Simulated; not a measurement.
# CdS (Greenockite): band edges against volume, part 2 of 3

How do the gap and the masses of CdS (Greenockite) follow its volume? The cell was relaxed beforehand at this level; its volume lies 1.2 % over that of the starting entry.

DFT r2SCAN, scalar-relativistic, plane waves, PAW; PAW set soft_1.

So far, gap on the ground-state mesh (eV): step 2 (tight relaxation) 1.63; step 4 (band edges, V/V0 = 1) 1.63; step 6 (band edges, V/V0 = 0.98) 1.68; step 8 (band edges, V/V0 = 1.02) 1.58.

The database entry behind the starting cell differs from later determinations by our own check (about 0.35 % long), so it need not match the best structure at ambient conditions.

**10. Band edges, V/V0 = 0.96**

input.yaml reads:

```yaml
crystal:
  lattice:
    - [4.1081583739, 0.0, 0.0]
    - [-2.054079187, 3.5577695146, 0.0]
    - [0.0, 0.0, 6.6773878704]
  atoms:
    - { symbol: Cd, position: [0.3333333333, 0.6666666667, -0.0008810566] }
    - { symbol: Cd, position: [0.6666666667, 0.3333333333, 0.4991189434] }
    - { symbol: S, position: [0.3333333333, 0.6666666667, 0.3758810566] }
    - { symbol: S, position: [0.6666666667, 0.3333333333, 0.8758810566] }
kpoints:
  mp_grid: { grid: [6, 6, 4] }
hamiltonian:
  xc: r2scan
  pseudopotentials: { kind: paw, paw: { folder: soft_1 } }
scf:
  occupations: { method: gaussian, width: 0.01 }
  n_extra_bands: 10
output:
  eigenvalues: true
  eigenstates:
    kpoints:
      - [0.0, 0.0, 0.0]
      - [0.00523067, -0.002615335, 0.0]
      - [0.0, 0.004529893, 0.0]
      - [0.0, 0.0, 0.008501914]
      - [0.003698642, 0.001353797, 0.0]
      - [0.003698642, -0.005052439, 0.0]
      - [0.003698642, -0.001849321, 0.006011761]
      - [0.003698642, -0.001849321, -0.006011761]
      [... 98 more points cut here ...]
checkpoint:
  read: start.run
  write: ck
  compress: false
  write_wavefunctions: false
  write_every: 100000
```

Command:

```sh
> dft run input.yaml --threads 8 --pin off --max-ram 16384MiB --backend cpu --events-out ev --progress --plain --runs-dir out
```

Numbers of over 12 decimals in the logs are rounded to 6 here.

What it wrote:

```text
[...]
Crystal: 4 atoms, lattice volume = 97.596 Å³
Basis set: ecut = 500 eV, 2539 PW (Γ), exchange–correlation on 120×120×200 points (64 copies of the dense FFT grid, shifted against one another)
Bands: 36, of which v1, the nominal top of the filled ones, is band 26 counted from 1 (25 counted from 0)
Symmetry: 12 space group operations
[...]
k-points: 21 of 144 (time reversal used)
[...]
--- Band table (eV; the first three rows and the last of 21) ---
  k-point 0: bands = [... 22 lower, 6.0819, 6.8340, 6.8817, 6.8817, 8.6070, 10.1618, 13.8479, 13.8479, ... 6 higher]
  k-point 1: bands = [... 22 lower, 6.1927, 6.1927, 6.7577, 6.7577, 9.4516, 10.2440, 13.6606, 13.9080, ... 6 higher]
  k-point 2: bands = [... 22 lower, 6.4687, 6.4687, 6.4687, 6.4687, 10.2397, 10.2397, 13.5236, 13.5236, ... 6 higher]
  k-point 20: bands = [... 22 lower, 4.3093, 4.3093, 5.6966, 5.6966, 11.8072, 11.8072, 13.2906, 13.2906, ... 6 higher]
[key lines of the parts left out:]
SCF converged after 3 iterations
Free energy (F): -18351.316367 eV
Fermi energy:    7.744349 eV
```

Wall time 7.8 s (8 threads of Arm Neoverse V2, shared host); peak memory 0.72 GiB.

Principal masses from central differences at 0.008 and 0.03 1/Å; none where several bands meet, where no mass tensor could be fitted or where the gap at the point is too small for a parabola. Band extrema:

| band | point | k1 | k2 | k3 | valleys in the zone | degeneracy | E - E_VBM (eV) | direct gap there (eV) | m1 (m_e) | m2 (m_e) | m3 (m_e) | DOS mass of one valley (m_e) | conductivity mass (m_e) | non-parabolicity (1/eV) |
| --- | --- | --- | --- | --- | --- | --- | --- | --- | --- | --- | --- | --- | --- | --- |
| conduction | Γ | 0 | 0 | 0 | 1 | 1 | 1.725 | 1.725 | 0.153 | 0.165 | 0.165 | 0.161 | 0.161 | - |
| valence | Γ | 0 | 0 | 0 | 1 | 2 | 0 | 1.725 | - | - | - | - | - | - |

The gap is 1.725 eV, +98 meV against the first member of the series.

**11. Cell, V/V0 = 1.04**

The cell differs from the one that the last finished run ended in (a 4.108 → 4.220 Å, b 4.108 → 4.220 Å, c 6.677 → 6.856 Å).

input.yaml reads:

```yaml
crystal:
  lattice:
    - [4.2197888722, 0.0, 0.0]
    - [-2.1098944361, 3.6544443619, 0.0]
    - [0.0, 0.0, 6.8561706812]
  atoms:
    - { symbol: Cd, position: [0.3333333333, 0.6666666667, -0.0009648008] }
    - { symbol: Cd, position: [0.6666666667, 0.3333333333, 0.4990351992] }
    - { symbol: S, position: [0.3333333333, 0.6666666667, 0.3759648008] }
    - { symbol: S, position: [0.6666666667, 0.3333333333, 0.8759648008] }
kpoints:
  mp_grid: { grid: [6, 6, 4] }
hamiltonian:
  xc: r2scan
  pseudopotentials: { kind: paw, paw: { folder: soft_1 } }
scf:
  occupations: { method: gaussian, width: 0.02 }
output:
  forces: true
  stress: true
  eigenvalues: true
relax:
  adjacent_minimum: "off"
  f_tol: 0.001
  max_steps: 60
  cell: { stress_tol: 0.02, fix: [volume] }
```

What it wrote:

```text
[...]
Crystal: 4 atoms, lattice volume = 105.729 Å³
Basis set: ecut = 500 eV, 2719 PW (Γ), exchange–correlation on 128×128×216 points (64 copies of the dense FFT grid, shifted against one another)
Bands: 32, of which v1, the nominal top of the filled ones, is band 26 counted from 1 (25 counted from 0)
Symmetry: 12 space group operations
[...]
--- Relaxed structure (2 steps of the walk, 2 accepted, 1 SCFs on fresh bases) ---
[...]
cell:  # Å, volume = 105.7289 Å³
    - [4.220102, 0.0, 0]
    - [-2.110051, 3.654715, 0]
    - [0, 0, 6.855154]
  atoms:
    - { symbol: Cd, position: [0.333333, 0.666667, -0.00101014] }
    - { symbol: Cd, position: [0.666667, 0.333333, 0.498990] }
    - { symbol: S, position: [0.333333, 0.666667, 0.376010] }
    - { symbol: S, position: [0.666667, 0.333333, 0.876010] }
[key lines of the parts left out:]
SCF converged after 5 iterations
Free energy (F): -18351.320856 eV
Fermi energy:    6.542376 eV
P = ⅓ Tr σ = -2.1668 GPa (-21.668 kbar)
```

Run time: 6.3 s. Hardware: 8 threads; peak memory 0.66 GiB; 45 s of CPU time.

The pressure is -2.17 GPa.

**12. Band edges, V/V0 = 1.04**

input.yaml reads:

```yaml
crystal:
  lattice:
    - [4.2201017478, 0.0, 0.0]
    - [-2.1100508739, 3.6547153202, 0.0]
    - [0.0, 0.0, 6.8551540947]
  atoms:
    - { symbol: Cd, position: [0.3333333333, 0.6666666667, -0.0010101387] }
    - { symbol: Cd, position: [0.6666666667, 0.3333333333, 0.4989898613] }
    - { symbol: S, position: [0.3333333333, 0.6666666667, 0.3760101387] }
    - { symbol: S, position: [0.6666666667, 0.3333333333, 0.8760101387] }
kpoints:
  mp_grid: { grid: [6, 6, 4] }
hamiltonian:
  xc: r2scan
  pseudopotentials: { kind: paw, paw: { folder: soft_1 } }
scf:
  occupations: { method: gaussian, width: 0.01 }
  n_extra_bands: 10
output:
  eigenvalues: true
  eigenstates:
    kpoints:
      - [0.0, 0.0, 0.0]
      - [0.0053732, -0.0026866, 0.0]
      - [0.0, 0.004653328, 0.0]
      - [0.0, 0.0, 0.008728253]
      - [0.003799426, 0.001390687, 0.0]
      - [0.003799426, -0.005190113, 0.0]
      - [0.003799426, -0.001899713, 0.006171807]
      - [0.003799426, -0.001899713, -0.006171807]
      [... 98 more points cut here ...]
checkpoint:
  read: start.run
  write: ck
  compress: false
  write_wavefunctions: false
  write_every: 100000
```

What it wrote:

```text
[...]
Crystal: 4 atoms, lattice volume = 105.729 Å³
Basis set: ecut = 500 eV, 2719 PW (Γ), exchange–correlation on 128×128×200 points (64 copies of the dense FFT grid, shifted against one another)
Bands: 36, of which v1, the nominal top of the filled ones, is band 26 counted from 1 (25 counted from 0)
Symmetry: 12 space group operations
[...]
k-points: 21 of 144 (time reversal used)
[...]
--- Band table (eV; the first three rows and the last of 21) ---
  k-point 0: bands = [... 22 lower, 5.0899, 5.7456, 5.7775, 5.7775, 7.3071, 8.9359, 12.7499, 12.7499, ... 6 higher]
  k-point 1: bands = [... 22 lower, 5.1857, 5.1857, 5.6715, 5.6715, 8.1350, 9.0043, 12.5548, 12.8111, ... 6 higher]
  k-point 2: bands = [... 22 lower, 5.4236, 5.4236, 5.4236, 5.4236, 8.9409, 8.9409, 12.3226, 12.3226, ... 6 higher]
  k-point 20: bands = [... 22 lower, 3.5448, 3.5448, 4.7669, 4.7669, 10.5355, 10.5355, 12.1798, 12.1798, ... 6 higher]
[key lines of the parts left out:]
SCF converged after 3 iterations
Free energy (F): -18351.320856 eV
Fermi energy:    6.542307 eV
```

Run time: 8.5 s. Hardware: 8 threads; peak memory 0.76 GiB; 65 s of CPU time.

Principal masses from central differences at 0.008 and 0.03 1/Å; none where several bands meet, where no mass tensor could be fitted or where the gap at the point is too small for a parabola. Band extrema:

| band | point | k1 | k2 | k3 | valleys in the zone | degeneracy | E - E_VBM (eV) | direct gap there (eV) | m1 (m_e) | m2 (m_e) | m3 (m_e) | DOS mass of one valley (m_e) | conductivity mass (m_e) | non-parabolicity (1/eV) |
| --- | --- | --- | --- | --- | --- | --- | --- | --- | --- | --- | --- | --- | --- | --- |
| conduction | Γ | 0 | 0 | 0 | 1 | 1 | 1.53 | 1.53 | 0.144 | 0.155 | 0.155 | 0.151 | 0.151 | - |
| valence | Γ | 0 | 0 | 0 | 1 | 2 | 0 | 1.53 | - | - | - | - | - | - |

The gap is 1.530 eV, -97 meV against the first member of the series.

**13. Cell, V/V0 = 0.94**

The cell differs from the one that the last finished run ended in (a 4.220 → 4.080 Å, b 4.220 → 4.080 Å, c 6.855 → 6.629 Å).

input.yaml reads:

```yaml
crystal:
  lattice:
    - [4.0799567623, 0.0, 0.0]
    - [-2.0399783811, 3.5333462025, 0.0]
    - [0.0, 0.0, 6.6289761838]
  atoms:
    - { symbol: Cd, position: [0.3333333333, 0.6666666667, -0.0009648008] }
    - { symbol: Cd, position: [0.6666666667, 0.3333333333, 0.4990351992] }
    - { symbol: S, position: [0.3333333333, 0.6666666667, 0.3759648008] }
    - { symbol: S, position: [0.6666666667, 0.3333333333, 0.8759648008] }
kpoints:
  mp_grid: { grid: [6, 6, 4] }
hamiltonian:
  xc: r2scan
  pseudopotentials: { kind: paw, paw: { folder: soft_1 } }
scf:
  occupations: { method: gaussian, width: 0.02 }
output:
  forces: true
  stress: true
  eigenvalues: true
relax:
  adjacent_minimum: "off"
  f_tol: 0.001
  max_steps: 60
  cell: { stress_tol: 0.02, fix: [volume] }
```

What it wrote:

```text
[...]
Crystal: 4 atoms, lattice volume = 95.563 Å³
Basis set: ecut = 500 eV, 2431 PW (Γ), exchange–correlation on 120×120×200 points (64 copies of the dense FFT grid, shifted against one another)
Bands: 32, of which v1, the nominal top of the filled ones, is band 26 counted from 1 (25 counted from 0)
Symmetry: 12 space group operations
[...]
--- Relaxed structure (3 steps of the walk, 3 accepted, 1 SCFs on fresh bases) ---
[...]
cell:  # Å, volume = 95.5627 Å³
    - [4.078835, -2.8859433775855406e-11, 0]
    - [-2.039418, 3.532375, 0]
    - [0, 0, 6.632622]
  atoms:
    - { symbol: Cd, position: [0.333333, 0.666667, -0.000802706] }
    - { symbol: Cd, position: [0.666667, 0.333333, 0.499197] }
    - { symbol: S, position: [0.333333, 0.666667, 0.375803] }
    - { symbol: S, position: [0.666667, 0.333333, 0.875803] }
[key lines of the parts left out:]
SCF converged after 5 iterations
Free energy (F): -18351.272249 eV
Fermi energy:    8.078932 eV
P = ⅓ Tr σ = 4.2854 GPa (42.854 kbar)
```

It took 7.5 s on 8 threads; peak memory 0.64 GiB.

The pressure is 4.29 GPa.

**14. Band edges, V/V0 = 0.94**

input.yaml reads:

```yaml
crystal:
  lattice:
    - [4.0788351969, 0.0, 0.0]
    - [-2.0394175984, 3.5323748984, 0.0]
    - [0.0, 0.0, 6.6326222504]
  atoms:
    - { symbol: Cd, position: [0.3333333333, 0.6666666667, -0.0008027056] }
    - { symbol: Cd, position: [0.6666666667, 0.3333333333, 0.4991972944] }
    - { symbol: S, position: [0.3333333333, 0.6666666667, 0.3758027056] }
    - { symbol: S, position: [0.6666666667, 0.3333333333, 0.8758027056] }
kpoints:
  mp_grid: { grid: [6, 6, 4] }
hamiltonian:
  xc: r2scan
  pseudopotentials: { kind: paw, paw: { folder: soft_1 } }
scf:
  occupations: { method: gaussian, width: 0.01 }
  n_extra_bands: 10
output:
  eigenvalues: true
  eigenstates:
    kpoints:
      - [0.0, 0.0, 0.0]
      - [0.005193334, -0.002596667, 0.0]
      - [0.0, 0.004497559, 0.0]
      - [0.0, 0.0, 0.008444917]
      - [0.003672242, 0.001344134, 0.0]
      - [0.003672242, -0.005016376, 0.0]
      - [0.003672242, -0.001836121, 0.005971458]
      - [0.003672242, -0.001836121, -0.005971458]
      [... 98 more points cut here ...]
checkpoint:
  read: start.run
  write: ck
  compress: false
  write_wavefunctions: false
  write_every: 100000
```

What it wrote:

```text
[...]
Crystal: 4 atoms, lattice volume = 95.563 Å³
Basis set: ecut = 500 eV, 2431 PW (Γ), exchange–correlation on 120×120×200 points (64 copies of the dense FFT grid, shifted against one another)
Bands: 36, of which v1, the nominal top of the filled ones, is band 26 counted from 1 (25 counted from 0)
Symmetry: 12 space group operations
[...]
k-points: 21 of 144 (time reversal used)
[...]
--- Band table (eV; the first three rows and the last of 21) ---
  k-point 0: bands = [... 22 lower, 6.3599, 7.1384, 7.1917, 7.1917, 8.9660, 10.5014, 14.1510, 14.1510, ... 6 higher]
  k-point 1: bands = [... 22 lower, 6.4749, 6.4749, 7.0625, 7.0625, 9.8151, 10.5862, 13.9623, 14.2109, ... 6 higher]
  k-point 2: bands = [... 22 lower, 6.7617, 6.7617, 6.7617, 6.7617, 10.5965, 10.5965, 13.8547, 13.8547, ... 6 higher]
  k-point 20: bands = [... 22 lower, 4.5232, 4.5232, 5.9552, 5.9552, 12.1511, 12.1511, 13.5951, 13.5951, ... 6 higher]
[key lines of the parts left out:]
SCF converged after 3 iterations
Free energy (F): -18351.272249 eV
Fermi energy:    8.078873 eV
```

Run time: 7.5 s. Hardware: 8 threads; peak memory 0.7 GiB; 58 s of CPU time.

Principal masses from central differences at 0.008 and 0.03 1/Å; none where several bands meet, where no mass tensor could be fitted or where the gap at the point is too small for a parabola. Band extrema:

| band | point | k1 | k2 | k3 | valleys in the zone | degeneracy | E - E_VBM (eV) | direct gap there (eV) | m1 (m_e) | m2 (m_e) | m3 (m_e) | DOS mass of one valley (m_e) | conductivity mass (m_e) | non-parabolicity (1/eV) |
| --- | --- | --- | --- | --- | --- | --- | --- | --- | --- | --- | --- | --- | --- | --- |
| conduction | Γ | 0 | 0 | 0 | 1 | 1 | 1.774 | 1.774 | 0.155 | 0.168 | 0.168 | 0.163 | 0.163 | - |
| valence | Γ | 0 | 0 | 0 | 1 | 2 | 0 | 1.774 | - | - | - | - | - | - |

The gap is 1.774 eV, +147 meV against the first member of the series.

**15. Cell, V/V0 = 1.06**

The cell differs from the one that the last finished run ended in (a 4.079 → 4.247 Å, b 4.079 → 4.247 Å, c 6.633 → 6.900 Å).

input.yaml reads:

```yaml
crystal:
  lattice:
    - [4.246667233, 0.0, 0.0]
    - [-2.1233336165, 3.6777217052, 0.0]
    - [0.0, 0.0, 6.8998417356]
  atoms:
    - { symbol: Cd, position: [0.3333333333, 0.6666666667, -0.0009648008] }
    - { symbol: Cd, position: [0.6666666667, 0.3333333333, 0.4990351992] }
    - { symbol: S, position: [0.3333333333, 0.6666666667, 0.3759648008] }
    - { symbol: S, position: [0.6666666667, 0.3333333333, 0.8759648008] }
kpoints:
  mp_grid: { grid: [6, 6, 4] }
hamiltonian:
  xc: r2scan
  pseudopotentials: { kind: paw, paw: { folder: soft_1 } }
scf:
  occupations: { method: gaussian, width: 0.02 }
output:
  forces: true
  stress: true
  eigenvalues: true
relax:
  adjacent_minimum: "off"
  f_tol: 0.001
  max_steps: 60
  cell: { stress_tol: 0.02, fix: [volume] }
```

What it wrote:

```text
[...]
Crystal: 4 atoms, lattice volume = 107.762 Å³
Basis set: ecut = 500 eV, 2767 PW (Γ), exchange–correlation on 128×128×216 points (64 copies of the dense FFT grid, shifted against one another)
Bands: 32, of which v1, the nominal top of the filled ones, is band 26 counted from 1 (25 counted from 0)
Symmetry: 12 space group operations
[...]
--- Relaxed structure (3 steps of the walk, 3 accepted, 1 SCFs on fresh bases) ---
[...]
cell:  # Å, volume = 107.7621 Å³
    - [4.247137, 0.0, 0]
    - [-2.123569, 3.678129, 0]
    - [0, 0, 6.898314]
  atoms:
    - { symbol: Cd, position: [0.333333, 0.666667, -0.00105616] }
    - { symbol: Cd, position: [0.666667, 0.333333, 0.498944] }
    - { symbol: S, position: [0.333333, 0.666667, 0.376056] }
    - { symbol: S, position: [0.666667, 0.333333, 0.876056] }
[key lines of the parts left out:]
SCF converged after 6 iterations
Free energy (F): -18351.287453 eV
Fermi energy:    6.271992 eV
P = ⅓ Tr σ = -3.0856 GPa (-30.856 kbar)
```

The job ended after 8.3 s (8 threads; peak memory 0.67 GiB).

The pressure is -3.09 GPa.

**16. Band edges, V/V0 = 1.06**

input.yaml reads:

```yaml
crystal:
  lattice:
    - [4.2471373696, 0.0, 0.0]
    - [-2.1235686848, 3.6781288555, 0.0]
    - [0.0, 0.0, 6.8983142649]
  atoms:
    - { symbol: Cd, position: [0.3333333333, 0.6666666667, -0.0010561577] }
    - { symbol: Cd, position: [0.6666666667, 0.3333333333, 0.4989438423] }
    - { symbol: S, position: [0.3333333333, 0.6666666667, 0.3760561577] }
    - { symbol: S, position: [0.6666666667, 0.3333333333, 0.8760561577] }
kpoints:
  mp_grid: { grid: [6, 6, 4] }
hamiltonian:
  xc: r2scan
  pseudopotentials: { kind: paw, paw: { folder: soft_1 } }
scf:
  occupations: { method: gaussian, width: 0.01 }
  n_extra_bands: 10
output:
  eigenvalues: true
  eigenstates:
    kpoints:
      - [0.0, 0.0, 0.0]
      - [0.005407623, -0.002703812, 0.0]
      - [0.0, 0.004683139, 0.0]
      - [0.0, 0.0, 0.008783207]
      - [0.003823767, 0.001399596, 0.0]
      - [0.003823767, -0.005223363, 0.0]
      - [0.003823767, -0.001911884, 0.006210665]
      - [0.003823767, -0.001911884, -0.006210665]
      [... 98 more points cut here ...]
checkpoint:
  read: start.run
  write: ck
  compress: false
  write_wavefunctions: false
  write_every: 100000
```

What it wrote:

```text
[...]
Crystal: 4 atoms, lattice volume = 107.762 Å³
Basis set: ecut = 500 eV, 2767 PW (Γ), exchange–correlation on 128×128×216 points (64 copies of the dense FFT grid, shifted against one another)
Bands: 36, of which v1, the nominal top of the filled ones, is band 26 counted from 1 (25 counted from 0)
Symmetry: 12 space group operations
[...]
k-points: 21 of 144 (time reversal used)
[...]
--- Band table (eV; the first three rows and the last of 21) ---
  k-point 0: bands = [... 22 lower, 4.8681, 5.5025, 5.5310, 5.5310, 7.0128, 8.6565, 12.4997, 12.4997, ... 6 higher]
  k-point 1: bands = [... 22 lower, 4.9606, 4.9606, 5.4290, 5.4290, 7.8366, 8.7213, 12.3017, 12.5611, ... 6 higher]
  k-point 2: bands = [... 22 lower, 5.1900, 5.1900, 5.1900, 5.1900, 8.6444, 8.6444, 12.0500, 12.0500, ... 6 higher]
  k-point 20: bands = [... 22 lower, 3.3732, 3.3732, 4.5587, 4.5587, 10.2419, 10.2419, 11.9274, 11.9274, ... 6 higher]
[key lines of the parts left out:]
SCF converged after 3 iterations
Free energy (F): -18351.287453 eV
Fermi energy:    6.271921 eV
```

Run time: 8.5 s. Hardware: 8 threads; peak memory 0.77 GiB; 65 s of CPU time.

Principal masses from central differences at 0.008 and 0.03 1/Å; none where several bands meet, where no mass tensor could be fitted or where the gap at the point is too small for a parabola. Band extrema:

| band | point | k1 | k2 | k3 | valleys in the zone | degeneracy | E - E_VBM (eV) | direct gap there (eV) | m1 (m_e) | m2 (m_e) | m3 (m_e) | DOS mass of one valley (m_e) | conductivity mass (m_e) | non-parabolicity (1/eV) |
| --- | --- | --- | --- | --- | --- | --- | --- | --- | --- | --- | --- | --- | --- | --- |
| conduction | Γ | 0 | 0 | 0 | 1 | 1 | 1.482 | 1.482 | 0.142 | 0.152 | 0.152 | 0.149 | 0.149 | - |
| valence | Γ | 0 | 0 | 0 | 1 | 2 | 0 | 1.482 | - | - | - | - | - | - |

The gap is 1.482 eV, -145 meV against the first member of the series.

**17. Cell, V/V0 = 0.91**

The cell differs from the one that the last finished run ended in (a 4.247 → 4.036 Å, b 4.247 → 4.036 Å, c 6.898 → 6.558 Å).

input.yaml reads:

```yaml
crystal:
  lattice:
    - [4.0360828592, 0.0, 0.0]
    - [-2.0180414296, 3.4953502878, 0.0]
    - [0.0, 0.0, 6.5576913452]
  atoms:
    - { symbol: Cd, position: [0.3333333333, 0.6666666667, -0.0009648008] }
    - { symbol: Cd, position: [0.6666666667, 0.3333333333, 0.4990351992] }
    - { symbol: S, position: [0.3333333333, 0.6666666667, 0.3759648008] }
    - { symbol: S, position: [0.6666666667, 0.3333333333, 0.8759648008] }
kpoints:
  mp_grid: { grid: [6, 6, 4] }
hamiltonian:
  xc: r2scan
  pseudopotentials: { kind: paw, paw: { folder: soft_1 } }
scf:
  occupations: { method: gaussian, width: 0.02 }
output:
  forces: true
  stress: true
  eigenvalues: true
relax:
  adjacent_minimum: "off"
  f_tol: 0.001
  max_steps: 60
  cell: { stress_tol: 0.02, fix: [volume] }
```

What it wrote:

```text
[...]
Crystal: 4 atoms, lattice volume = 92.513 Å³
Basis set: ecut = 500 eV, 2345 PW (Γ), exchange–correlation on 120×120×192 points (64 copies of the dense FFT grid, shifted against one another)
Bands: 32, of which v1, the nominal top of the filled ones, is band 26 counted from 1 (25 counted from 0)
Symmetry: 12 space group operations
[...]
--- Relaxed structure (3 steps of the walk, 3 accepted, 1 SCFs on fresh bases) ---
[...]
cell:  # Å, volume = 92.5128 Å³
    - [4.033599, 0.0, 0]
    - [-2.016800, 3.493199, 0]
    - [0, 0, 6.565769]
  atoms:
    - { symbol: Cd, position: [0.333333, 0.666667, -0.000626212] }
    - { symbol: Cd, position: [0.666667, 0.333333, 0.499374] }
    - { symbol: S, position: [0.333333, 0.666667, 0.375626] }
    - { symbol: S, position: [0.666667, 0.333333, 0.875626] }
[key lines of the parts left out:]
SCF converged after 6 iterations
Free energy (F): -18351.165364 eV
Fermi energy:    8.609760 eV
P = ⅓ Tr σ = 7.0195 GPa (70.195 kbar)
```

It took 6.8 s on 8 threads; peak memory 0.61 GiB; 49 s of CPU time.

The pressure is 7.02 GPa.

(Continued in part 3 of 3.)

[Launcher and loader lines and one remark on files are left out of these logs.]

[Logs are printed without paths, hosts, clocks, repeated set-up lines and the standing remarks that a program may print on its own settings, such as how far it seeks lower states.]

[Hosts, paths, dates, database ids (printed as entryN), source tags and the programs' standing remarks are cut or masked in the printed files.]
